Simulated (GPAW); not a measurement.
## Cost against accuracy in the optics of AlN

Settings are changed, step by step, from a base run on AlN.

Main program and level: GPAW 26.7.0; DFT, PBE, plane-wave PAW (GPAW data sets), scalar-relativistic, RPA, optical limit.

### Step 1. Set-up

It takes space group F-43m (No. 216, cubic). The conventional cell has a = 4.368 Å, b = 4.368 Å, c = 4.368 Å, α = 90.00°, β = 90.00°, γ = 90.00°. Al has 4 N at 1.89 Å nearest. Nearest to N lie 4 Al at 1.89 Å. Farther neighbours and most contacts between anions are not listed.

Structure file:

```cif
data_structure
_symmetry_space_group_name_H-M 'P 1'
_symmetry_Int_Tables_number 1
_cell_length_a 3.0886
_cell_length_b 3.0886
_cell_length_c 3.0886
_cell_angle_alpha 60.000
_cell_angle_beta 60.000
_cell_angle_gamma 60.000
_cell_volume 20.83
loop_
_atom_site_label
_atom_site_type_symbol
_atom_site_fract_x
_atom_site_fract_y
_atom_site_fract_z
_atom_site_occupancy
Al1 Al 0.00000 0.00000 0.00000 1
N2 N 0.25000 0.25000 0.25000 1
```

### Step 2. Spectrum

With the density converged, the vertical transitions are summed over the zone.

df.py reads:

```python
from gpaw.response.df import DielectricFunction

df = DielectricFunction('full.gpw', frequencies={'type': 'nonlinear', 'domega0': 0.03, 'omega2': 8},
                        ecut=50,
                        eta=0.15,
                        nbands=17,
                        eshift=0.4,
                        txt='df.txt')
for direction in ['x']:
    df.get_dielectric_function(xc='RPA', direction=direction, filename=f'df_{direction}.csv')
```

Started as:

```
> OMP_NUM_THREADS=1 python df.py
```

Numbers of over 12 decimals in the logs are rounded to 6 here.

What it wrote:

```text
Using integrator: PointIntegrator
NonLinearFrequencyDescriptor(from 0.000 to 50.622 eV, 467 points)
Nonperiodic BCs:  [False False False]
Using integrator: PointIntegrator
NonLinearFrequencyDescriptor(from 0.000 to 50.622 eV, 467 points)
Nonperiodic BCs:  [False False False]

Calculating chi0 body with:
    Ground state adapter containing:
    Number of spins: 1
    Number of kpoints: 2744
    Number of irreducible kpoints: 104
    Number of completely occupied states: 4
    Number of partially occupied states: 4

    Linear response parametrization:
    q_c: [0.0, 0.0, 0.0]
[...]
Calculating chi0 optical extensions with:
    Ground state adapter containing:
    Number of spins: 1
    Number of kpoints: 2744
    Number of irreducible kpoints: 104
    Number of completely occupied states: 4
    Number of partially occupied states: 4

    Linear response parametrization:
    Number of frequency points: 467
    Planewave cutoff: 50.0
    Number of bands: 17
    Number of planewaves: 15
    Broadening (eta): 0.15
Integrating chi0 head and wings.

Symmetries of q_c:
    Direct symmetries (Uq -> q): 24
    Indirect symmetries (TUq -> q): 24
In total 48 allowed symmetries.

104 groups of equivalent kpoints. 96.209913% reduction.

Integral kind: spectral function wings
```

Run time: 2.7 s. Hardware: 1 thread of Intel Xeon Platinum 8559C (Emerald Rapids), shared host; peak memory 0.2 GiB.

This step gave:

```
electronic dielectric constant ε∞, mean over x, y and z (by symmetry where fewer were run) : 4.271
main peak of Im epsilon, first axis                                                        : 7.688 eV
```

Values under the direct gap are tails of Lorentzian lines. Table of Im ε, E ∥ x by photon energy; read off at these points:

photon energy (eV), Im ε, E ∥ x and a bar:
```
     0.00       0.00 
     0.50       0.01 
     1.00       0.01 
     1.50       0.02 
     2.00       0.03 
     2.50       0.04 
     3.00       0.06 
     3.50       0.09 
     4.00       0.14 #
     4.50       0.38 ##
     5.00       1.02 ####
     5.50       1.67 #######
     6.00       2.66 ###########
     6.50       3.67 ###############
     7.00       5.43 ######################
     7.50       6.56 ###########################
     7.67       7.40 ##############################
     8.00       6.49 ##########################
     8.39       7.21 #############################
     8.50       6.89 ############################
     9.00       3.63 ###############
     9.50       2.88 ############
    10.00       3.83 ################
    10.24       4.49 ##################
    10.50       4.28 #################
    11.00       3.61 ###############
    11.40       4.55 ##################
    11.50       4.52 ##################
    12.00       3.69 ###############
    12.50       3.86 ################
    13.00       4.57 ###################
    13.50       4.46 ##################
    13.60       4.58 ###################
```

The most distinct maxima of the Im ε, E ∥ x lie at 7.67, 10.24 and 13.60 eV, the highest at 7.67 eV. 

### Step 3. Scissors of 0.8 eV

The gap is opened by hand; the transitions move up and the static response falls.

Edit df.py of step 2 so:

```diff
@@ -6,3 +6,3 @@
                         nbands=17,
-                        eshift=0.4,
+                        eshift=0.8,
                         txt='df.txt')
```

Started as:

```
> OMP_NUM_THREADS=1 python df.py
```

What it wrote:

```text
Using integrator: PointIntegrator
NonLinearFrequencyDescriptor(from 0.000 to 50.622 eV, 467 points)
Nonperiodic BCs:  [False False False]
Using integrator: PointIntegrator
NonLinearFrequencyDescriptor(from 0.000 to 50.622 eV, 467 points)
Nonperiodic BCs:  [False False False]

Calculating chi0 body with:
    Ground state adapter containing:
    Number of spins: 1
    Number of kpoints: 2744
    Number of irreducible kpoints: 104
    Number of completely occupied states: 4
    Number of partially occupied states: 4

    Linear response parametrization:
    q_c: [0.0, 0.0, 0.0]
[...]
Calculating chi0 optical extensions with:
    Ground state adapter containing:
    Number of spins: 1
    Number of kpoints: 2744
    Number of irreducible kpoints: 104
    Number of completely occupied states: 4
    Number of partially occupied states: 4

    Linear response parametrization:
    Number of frequency points: 467
    Planewave cutoff: 50.0
    Number of bands: 17
    Number of planewaves: 15
    Broadening (eta): 0.15
Integrating chi0 head and wings.

Symmetries of q_c:
    Direct symmetries (Uq -> q): 24
    Indirect symmetries (TUq -> q): 24
In total 48 allowed symmetries.

104 groups of equivalent kpoints. 96.209913% reduction.

Integral kind: spectral function wings
```

The job ended after 2.7 s (1 thread; peak memory 0.2 GiB).

Read-outs, printed or worked out from the files:

* electronic dielectric constant ε∞, mean over x, y and z (by symmetry where fewer were run): 4.136
* main peak of Im epsilon, first axis: 8.087 eV

The runs together. The Im ε by photon energy; read off at these points:

```
photon energy (eV)  base run  scissors of 0.8 eV
              0.00         0                   0
              0.50   0.00676             0.00579
              1.00    0.0139              0.0119
              1.50    0.0220              0.0186
              2.00    0.0316              0.0264
              2.50    0.0438              0.0361
              3.00    0.0607              0.0487
              3.50    0.0870              0.0667
              4.00     0.139              0.0958
              4.50     0.378               0.160
              5.00      1.02               0.416
              5.50      1.67                1.04
              6.00      2.66                2.02
              6.50      3.67                3.05
              7.00      5.43                4.17
              7.50      6.56                5.47
              7.67      7.40                5.46
              8.00      6.49                7.12
              8.09      6.71                7.41
              8.39      7.21                6.47
              8.50      6.89                6.70
              9.00      3.63                6.02
              9.50      2.88                3.09
             10.00      3.83                3.22
             10.24      4.49                3.44
             10.50      4.28                4.21
             11.00      3.61                3.93
             11.40      4.55                3.62
             11.50      4.52                3.60
             12.00      3.69                4.47
             12.50      3.86                3.82
             13.00      4.57                4.06
             13.50      4.46                4.54
             13.60      4.58                4.41
```

ε∞ goes from 4.27 to 4.14 and the main peak goes from 7.69 to 8.09 eV, at about the same cost.

### Step 4. Scissors of 1.2 eV

A scissors shift moves all empty bands up rigidly, as a cheap stand-in for the quasiparticle correction.

Edit df.py of step 3 so:

```diff
@@ -6,3 +6,3 @@
                         nbands=17,
-                        eshift=0.8,
+                        eshift=1.2,
                         txt='df.txt')
```

Started as:

```
> OMP_NUM_THREADS=1 python df.py
```

What it wrote:

```text
Using integrator: PointIntegrator
NonLinearFrequencyDescriptor(from 0.000 to 50.622 eV, 467 points)
Nonperiodic BCs:  [False False False]
Using integrator: PointIntegrator
NonLinearFrequencyDescriptor(from 0.000 to 50.622 eV, 467 points)
Nonperiodic BCs:  [False False False]

Calculating chi0 body with:
    Ground state adapter containing:
    Number of spins: 1
    Number of kpoints: 2744
    Number of irreducible kpoints: 104
    Number of completely occupied states: 4
    Number of partially occupied states: 4

    Linear response parametrization:
    q_c: [0.0, 0.0, 0.0]
[...]
Calculating chi0 optical extensions with:
    Ground state adapter containing:
    Number of spins: 1
    Number of kpoints: 2744
    Number of irreducible kpoints: 104
    Number of completely occupied states: 4
    Number of partially occupied states: 4

    Linear response parametrization:
    Number of frequency points: 467
    Planewave cutoff: 50.0
    Number of bands: 17
    Number of planewaves: 15
    Broadening (eta): 0.15
Integrating chi0 head and wings.

Symmetries of q_c:
    Direct symmetries (Uq -> q): 24
    Indirect symmetries (TUq -> q): 24
In total 48 allowed symmetries.

104 groups of equivalent kpoints. 96.209913% reduction.

Integral kind: spectral function wings
```

Run time: 2.7 s. Hardware: 1 thread; peak memory 0.2 GiB.

Numbers from this step:

```
electronic dielectric constant ε∞, mean over x, y and z (by symmetry where fewer were run) : 4.012
main peak of Im epsilon, first axis                                                        : 8.493 eV
```

The runs together. The Im ε by photon energy; read off at these points:

```
photon energy (eV)  base run  scissors of 1.2 eV
              0.00         0                   0
              0.50   0.00676             0.00500
              1.00    0.0139              0.0102
              1.50    0.0220              0.0159
              2.00    0.0316              0.0225
              2.50    0.0438              0.0303
              3.00    0.0607              0.0402
              3.50    0.0870              0.0534
              4.00     0.139              0.0728
              4.50     0.378               0.106
              5.00      1.02               0.188
              5.50      1.67               0.487
              6.00      2.66                1.06
              6.50      3.67                2.54
              7.00      5.43                3.50
              7.50      6.56                4.68
              7.67      7.40                5.02
              8.00      6.49                5.38
              8.39      7.21                7.07
              8.50      6.89                7.41
              9.00      3.63                6.68
              9.50      2.88                5.29
             10.00      3.83                2.67
             10.24      4.49                2.74
             10.50      4.28                3.39
             11.00      3.61                4.46
             11.40      4.55                3.92
             11.50      4.52                3.56
             12.00      3.69                3.79
             12.50      3.86                4.49
             13.00      4.57                3.91
             13.50      4.46                4.17
             13.60      4.58                4.16
```

ε∞ goes from 4.27 to 4.01 and the main peak goes from 7.69 to 8.49 eV, at about the same cost.

### Step 5. Scissors of 1.6 eV

Edit df.py of step 4 so:

```diff
@@ -6,3 +6,3 @@
                         nbands=17,
-                        eshift=1.2,
+                        eshift=1.6,
                         txt='df.txt')
```

Started as:

```
> OMP_NUM_THREADS=1 python df.py
```

What it wrote:

```text
Using integrator: PointIntegrator
NonLinearFrequencyDescriptor(from 0.000 to 50.622 eV, 467 points)
Nonperiodic BCs:  [False False False]
Using integrator: PointIntegrator
NonLinearFrequencyDescriptor(from 0.000 to 50.622 eV, 467 points)
Nonperiodic BCs:  [False False False]

Calculating chi0 body with:
    Ground state adapter containing:
    Number of spins: 1
    Number of kpoints: 2744
    Number of irreducible kpoints: 104
    Number of completely occupied states: 4
    Number of partially occupied states: 4

    Linear response parametrization:
    q_c: [0.0, 0.0, 0.0]
[...]
Calculating chi0 optical extensions with:
    Ground state adapter containing:
    Number of spins: 1
    Number of kpoints: 2744
    Number of irreducible kpoints: 104
    Number of completely occupied states: 4
    Number of partially occupied states: 4

    Linear response parametrization:
    Number of frequency points: 467
    Planewave cutoff: 50.0
    Number of bands: 17
    Number of planewaves: 15
    Broadening (eta): 0.15
Integrating chi0 head and wings.

Symmetries of q_c:
    Direct symmetries (Uq -> q): 24
    Indirect symmetries (TUq -> q): 24
In total 48 allowed symmetries.

104 groups of equivalent kpoints. 96.209913% reduction.

Integral kind: spectral function wings
```

Run time: 2.7 s. Hardware: 1 thread; peak memory 0.2 GiB.

Numbers from this step:

* electronic dielectric constant ε∞, mean over x, y and z (by symmetry where fewer were run): 3.899
* main peak of Im epsilon, first axis: 8.888 eV

The runs together. Im ε against photon energy; read off at these points:

```
photon energy (eV)  base run  scissors of 1.6 eV
             0.000         0                   0
             0.250   0.00336             0.00217
             0.500   0.00676             0.00436
             0.750    0.0103             0.00659
             1.000    0.0139             0.00889
             1.250    0.0178              0.0113
             1.500    0.0220              0.0138
             1.750    0.0265              0.0165
             2.000    0.0316              0.0193
             2.250    0.0373              0.0224
             2.500    0.0438              0.0258
             2.750    0.0515              0.0295
             3.000    0.0607              0.0337
             3.250    0.0721              0.0385
             3.500    0.0870              0.0440
             3.750     0.107              0.0504
             4.000     0.139              0.0580
             4.250     0.203              0.0673
             4.500     0.378              0.0791
             4.750     0.560              0.0946
             5.000      1.02               0.116
             5.250      1.11               0.152
             5.500      1.67               0.230
             5.750      2.71               0.403
             6.000      2.66               0.679
             6.250      3.69                1.02
             6.500      3.67                1.21
             6.750      4.75                1.81
             7.000      5.43                2.78
             7.250      5.42                2.83
             7.500      6.56                3.85
             7.670      7.40                3.67
             7.750      7.25                3.87
             8.000      6.49                4.84
             8.250      6.64                5.49
             8.392      7.22                5.38
             8.500      6.89                5.60
             8.750      4.99                6.84
             8.895      4.11                7.43
             9.000      3.63                7.00
             9.250      2.56                6.61
             9.500      2.88                6.81
             9.750      3.39                6.48
            10.000      3.83                4.70
            10.250      4.49                3.38
            10.500      4.28                2.55
            10.750      3.45                3.06
            11.000      3.61                3.42
            11.250      3.98                4.02
            11.403      4.56                4.46
            11.500      4.52                4.50
            11.750      4.39                4.13
            12.000      3.69                3.47
            12.250      3.90                3.60
            12.500      3.86                4.24
            12.668      4.17                4.57
            12.750      4.17                4.48
            13.000      4.57                4.27
            13.250      4.39                3.73
            13.500      4.46                3.92
            13.599      4.58                3.85
            13.750      4.10                3.97
```

ε∞ goes from 4.27 to 3.90 and the main peak goes from 7.69 to 8.89 eV, at about the same cost.

(Continued in part 2 of 2.)

[Machine, clock and banner lines and Python warnings are left out of the logs.]

[Logs are printed without paths, hosts, clocks, repeated set-up lines and the standing remarks that a program may print on its own settings, such as how far it seeks lower states.]

[Hosts, paths, dates, database ids (printed as entryN), source tags and the programs' standing remarks are cut or masked in the printed files.]
